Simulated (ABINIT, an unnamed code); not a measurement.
# LaAlH6 (R-3m): bands and cutoff in G0W0 with ABINIT, part 2 of 2

What does each rung of G0W0 on LaAlH6 (R-3m) buy?

ABINIT 10.8.3.22 (patched build); PBEsol and many-body steps on it, plane waves. Known limits of the many-body steps: not at the basis limit; no spin-orbit coupling; coarse k mesh.

So far. Step 3 (Screening, 2×2×2 mesh, 25 bands, screening to 62.6 eV): Local fields lower ε∞ by 9 %. On a Γ-centred mesh this coarse the value itself is usually too large, while a short band sum pulls it down. Step 4 (25 bands, 62.6 eV): The gap on the mesh goes from 2.30 eV to 3.63 eV, a correction of +1.32 eV.

## (6) 61 bands, 114.3 eV

This step: G0W0 on PBEsol, plane waves, norm-conserving pseudopotentials.

run.abi reads:

```
acell 3*1.0 Angstrom
rprim 
  3.258000458606 1.881007441796 2.097130288200
  -3.258000458606 1.881007441796 2.097130288200
  -0.000000000000 -3.762014883593 2.097130288200
ntypat 3
znucl 57 13 1
natom 8
typat 1 2 3 3 3 3 3 3
xred 
  0.500000000000 0.500000000000 0.500000000000
  0.000000000000 0.000000000000 0.000000000000
  0.939950120000 0.291822870000 0.291822870000
  0.291822870000 0.939950120000 0.291822870000
  0.291822870000 0.291822870000 0.939950120000
  0.060049880000 0.708177130000 0.708177130000
  0.708177130000 0.060049880000 0.708177130000
  0.708177130000 0.708177130000 0.060049880000
pp_dirpath "pseudos"
pseudos "La.upf, Al.upf, H.upf"
ecut 50
ngkpt 2 2 2
nshiftk 1
shiftk 0 0 0
kptopt 1
chksymbreak 0
istwfk *1
occopt 1
irdwfk 1
optdriver 4
nband 61
gwcalctyp 0
ecutsigx 50
symsigma 1
nkptgw 3
kptgw 
  0.5000000000 0.0000000000 0.0000000000
  0.0000000000 0.0000000000 0.0000000000
  0.5000000000 0.5000000000 0.0000000000
bdgw 
  9 12
  8 12
  9 12
ecuteps 4.2
irdscr 1
ppmodel 1
indata_prefix "in"
outdata_prefix "out"
tmpdata_prefix "tmp"
```

Run with:

```
abinit run.abi > log
```

Numbers of over 12 decimals in the logs are rounded to 6 here.

What it wrote:

```text
.Version 10.8.3.22 of ABINIT. v10.8.2 released Aug 2026.

 Symmetries : space group R-3 m (#166); Bravais hR (rhombohedral)
[... echo of the input left out ...]
== DATASET  1 ==================================================================
-   mpi_nproc: 1, omp_nthreads: -1 (-1 if OMP is not activated)

--- !DatasetInfo
iteration_state: {dtset: 1, }
dimensions: {natom: 8, nkpt: 4, mband: 61, nsppol: 1, nspinor: 1, nspden: 1, mpw: 8790, }
cutoff_energies: {ecut:  50.0, pawecutdg:  -1.0, }
electrons: {nelect:   2.00000000E+01, charge:   0.00000000E+00, occopt:   1.00000000E+00, tsmear:   1.00000000E-02, }

 SIGMA: Calculation of the GW corrections

 Based on a program developped by R.W. Godby, V. Olevano, G. Onida, and L. Reining.
 Incorporated in ABINIT by V. Olevano, G.-M. Rignanese, and M. Torrent.
.Using double precision arithmetic ; gwpc =  8

[... cell and pseudopotentials left out ...]
--------------------------------------------------------------------------------

 ==== K-mesh for the wavefunctions ====
 Number of points in the irreducible wedge :     4
[... list of points left out ...]
 Together with 12 symmetry operations and time-reversal symmetry
 yields     8 points in the full Brillouin Zone.

 ==== Q-mesh for screening function ====
 Number of points in the irreducible wedge :     4
[... list of points left out ...]
 Together with 12 symmetry operations and time-reversal symmetry
 yields     8 points in the full Brillouin Zone.

 vcoul_init : cutoff-mode = AUXILIARY_FUNCTION
 q-points for optical limit:   1
     1)      0.000010    0.000020    0.000030
 setmesh: FFT mesh size selected  =    54x   54x   54
          total number of points  =       157464

 Number of electrons calculated from density =   20.0000; Expected =   20.0000
[...]
number of plane-waves for wavefunctions          8773
 number of bands                                    61
 number of q-points in IBZ                           4
 number of frequencies                               2
 number of real frequencies                          1
 number of imag frequencies                          1

 matrix elements of self-energy operator (all in [eV])

 Perturbative Calculation

--- !SelfEnergy_ee
iteration_state: {dtset: 1, }
kpoint     : [   0.500,    0.000,    0.000, ]
spin       : 1
KS_gap     :    3.078
QP_gap     :    3.977
Delta_QP_KS:    0.899
data: !SigmaeeData |
     Band     E0 <VxcDFT>   SigX SigC(E0)      Z dSigC/dE  Sig(E)    E-E0       E
        9   3.401 -12.049 -14.573   2.377   0.779  -0.284 -12.163  -0.114   3.287
       10   3.747 -12.221 -14.608   2.293   0.780  -0.281 -12.294  -0.073   3.674
       11   6.825 -10.138  -5.192  -3.917   0.802  -0.246  -9.312   0.826   7.651
[...]
--- !SelfEnergy_ee
iteration_state: {dtset: 1, }
kpoint     : [   0.000,    0.000,    0.000, ]
spin       : 1
KS_gap     :    3.975
QP_gap     :    5.322
Delta_QP_KS:    1.347
data: !SigmaeeData |
     Band     E0 <VxcDFT>   SigX SigC(E0)      Z dSigC/dE  Sig(E)    E-E0       E
[...]
--- !SelfEnergy_ee
iteration_state: {dtset: 1, }
kpoint     : [   0.500,    0.500,    0.000, ]
spin       : 1
KS_gap     :    3.039
QP_gap     :    4.197
Delta_QP_KS:    1.158
data: !SigmaeeData |
     Band     E0 <VxcDFT>   SigX SigC(E0)      Z dSigC/dE  Sig(E)    E-E0       E
[...]
11   6.128 -10.055  -5.191  -3.811   0.806  -0.240  -9.206   0.849   6.977
       12   7.011 -14.961  -3.604  -6.951   0.731  -0.368 -11.739   3.222  10.233

== END DATASET(S) ==============================================================
================================================================================

 -outvars: echo values of variables after computation  --------
           etotal      0.0000000000E+00
            nband          61
             nkpt           4
          spgroup         166
 [... the other variables as echoed above ...]

 Calculation completed.
```

Numbers from this step:

```
G0W0 gap on the points computed              : 3.303 eV
starting gap on the mesh                     : 2.302 eV
k of the valence top                         : 0.5, 0, 0
k of the conduction bottom                   : 0.5, 0.5, 0
Z at the valence top                         : 0.78
Z at the conduction bottom                   : 0.806
least direct G0W0 gap on the computed points : 3.977 eV
```

Against G0W0 in ABINIT (2×2×2 mesh, 25 bands, screening to 62.6 eV, Godby-Needs plasmon pole), the gap moves by −0.324 eV.

## (7) Screening, 2×2×2 mesh, 135 bands, screening to 176.9 eV

This step: RPA screening on PBEsol, plane waves, norm-conserving pseudopotentials.

run.abi, as its differences from that of step 6:

```diff
@@ -29,19 +29,8 @@
 irdwfk 1
-optdriver 4
-nband 61
-gwcalctyp 0
-ecutsigx 50
-symsigma 1
-nkptgw 3
-kptgw 
-  0.5000000000 0.0000000000 0.0000000000
-  0.0000000000 0.0000000000 0.0000000000
-  0.5000000000 0.5000000000 0.0000000000
-bdgw 
-  9 12
-  8 12
-  9 12
-ecuteps 4.2
-irdscr 1
-ppmodel 1
+optdriver 3
+nband 135
+ecuteps 6.5
+inclvkb 2
+awtr 1
+symchi 1
 indata_prefix "in"
```

Run with:

```
abinit run.abi > log
```

What it wrote:

```text
.Version 10.8.3.22 of ABINIT. v10.8.2 released Aug 2026.

 Symmetries : space group R-3 m (#166); Bravais hR (rhombohedral)
[... echo of the input left out ...]
== DATASET  1 ==================================================================
-   mpi_nproc: 1, omp_nthreads: -1 (-1 if OMP is not activated)

--- !DatasetInfo
iteration_state: {dtset: 1, }
dimensions: {natom: 8, nkpt: 4, mband: 135, nsppol: 1, nspinor: 1, nspden: 1, mpw: 8790, }
cutoff_energies: {ecut:  50.0, pawecutdg:  -1.0, }
[...]
--------------------------------------------------------------------------------
[... chi0 elements left out ...]
 For q-point:  0.000010 0.000020 0.000030
  dielectric constant =   8.1269
  dielectric constant without local fields =   8.9974

  Average fulfillment of the sum rule on Im[epsilon] for q-point    1 :     87.03  [%]
[... wings left out ...]
  q-point number  2        q = ( 0.500000, 0.000000, 0.000000) [r.l.u.]
--------------------------------------------------------------------------------
[... chi0 elements left out ...]
  Average fulfillment of the sum rule on Im[epsilon] for q-point    2 :     92.33  [%]

 [... 2 further q-points ...]
```

Numbers from this step:

- ε∞ with local fields, on this mesh, along the program's q direction: 8.127
- the same without local fields: 8.997
- plasma frequency: 18.91 eV
- plane waves in the screening matrix: 395

## (8) 135 bands, 176.9 eV

This step: G0W0 on PBEsol, plane waves, norm-conserving pseudopotentials.

run.abi, as its differences from that of step 7:

```diff
@@ -29,8 +29,19 @@
 irdwfk 1
-optdriver 3
+optdriver 4
 nband 135
+gwcalctyp 0
+ecutsigx 50
+symsigma 1
+nkptgw 3
+kptgw 
+  0.5000000000 0.0000000000 0.0000000000
+  0.0000000000 0.0000000000 0.0000000000
+  0.5000000000 0.5000000000 0.0000000000
+bdgw 
+  9 12
+  8 12
+  9 12
 ecuteps 6.5
-inclvkb 2
-awtr 1
-symchi 1
+irdscr 1
+ppmodel 1
 indata_prefix "in"
```

Run with:

```
abinit run.abi > log
```

What it wrote:

```text
.Version 10.8.3.22 of ABINIT. v10.8.2 released Aug 2026.

 Symmetries : space group R-3 m (#166); Bravais hR (rhombohedral)
[... echo of the input left out ...]
== DATASET  1 ==================================================================
-   mpi_nproc: 1, omp_nthreads: -1 (-1 if OMP is not activated)

--- !DatasetInfo
iteration_state: {dtset: 1, }
dimensions: {natom: 8, nkpt: 4, mband: 135, nsppol: 1, nspinor: 1, nspden: 1, mpw: 8790, }
cutoff_energies: {ecut:  50.0, pawecutdg:  -1.0, }
[...]
Band     E0 <VxcDFT>   SigX SigC(E0)      Z dSigC/dE  Sig(E)    E-E0       E
[...]
11   6.128 -10.055  -5.191  -4.207   0.802  -0.247  -9.528   0.527   6.655
       12   7.011 -14.961  -3.604  -7.466   0.727  -0.375 -12.132   2.828   9.839

== END DATASET(S) ==============================================================
================================================================================

 -outvars: echo values of variables after computation  --------
           etotal      0.0000000000E+00
            nband         135
             nkpt           4
          spgroup         166
 [... the other variables as echoed above ...]

 Calculation completed.
```

Numbers from this step:

```yaml
g0w0_gap_on_the_points_computed: 3.355 eV
starting_gap_on_the_mesh: 2.302 eV
k_of_the_valence_top: 0.5, 0, 0
k_of_the_conduction_bottom: 0, 0, 0
least_direct_g0w0_gap_on_the_computed_points: 4.025 eV
```

Against G0W0 in ABINIT (2×2×2 mesh, 61 bands, screening to 114.3 eV, Godby-Needs plasmon pole), the gap moves by +0.052 eV.

## (9) The runs together

```tsv
run	mesh	bands	screening cutoff (eV)	DFT gap (eV)	gap on the mesh (eV)	direct (eV)	ε∞ used
25 bands, 62.6 eV	2×2×2	25	62.6	2.302	3.627	4.291	7.99
61 bands, 114.3 eV	2×2×2	61	114.3	2.302	3.303	3.977	8.10
135 bands, 176.9 eV	2×2×2	135	176.9	2.302	3.355	4.025	8.13
```

## (10) What came out

```json
{
 "25 bands, 62.6 eV": "3.627 eV",
 "61 bands, 114.3 eV": "3.303 eV",
 "135 bands, 176.9 eV": "3.355 eV",
 "known limits": "not at the basis limit; no spin-orbit coupling; coarse k mesh"
}
```

In words: From the first rung to the last the gap moves by −0.27 eV. The gap turns back along the series, so no limit is drawn from it. In the G0W0 runs levels were corrected at 3 k points alone, so a gap called «on the mesh» is the least over those, and an edge elsewhere would be missed. The 2×2×2 mesh is coarse for this cell, which bears on the long-range parts of exchange and screening. The many-body steps are scalar-relativistic: spin-orbit coupling is not in them.

[Paths, hosts, dates, memory and timing lines, banners, echoed tables and standing remarks are left out of the program output.]

[Logs are printed without paths, hosts, clocks, repeated set-up lines and the standing remarks that a program may print on its own settings, such as how far it seeks lower states.]

[Runs of the session that timed out or met a known fault of the program may be left out.]

[Hosts, paths, dates, database ids (printed as entryN), source tags and the programs' standing remarks are cut or masked in the printed files.]

[G0W0 gaps are taken among the corrected bands and points alone; a level outside them can change the order at an edge.]

[Where the unnamed code stands beside ABINIT at settings called matched, ABINIT's density can come from a denser mesh and the files from another edition; pairs whose starting gaps differed by over 0.03 eV were left out, so agreement reads better than it is.]
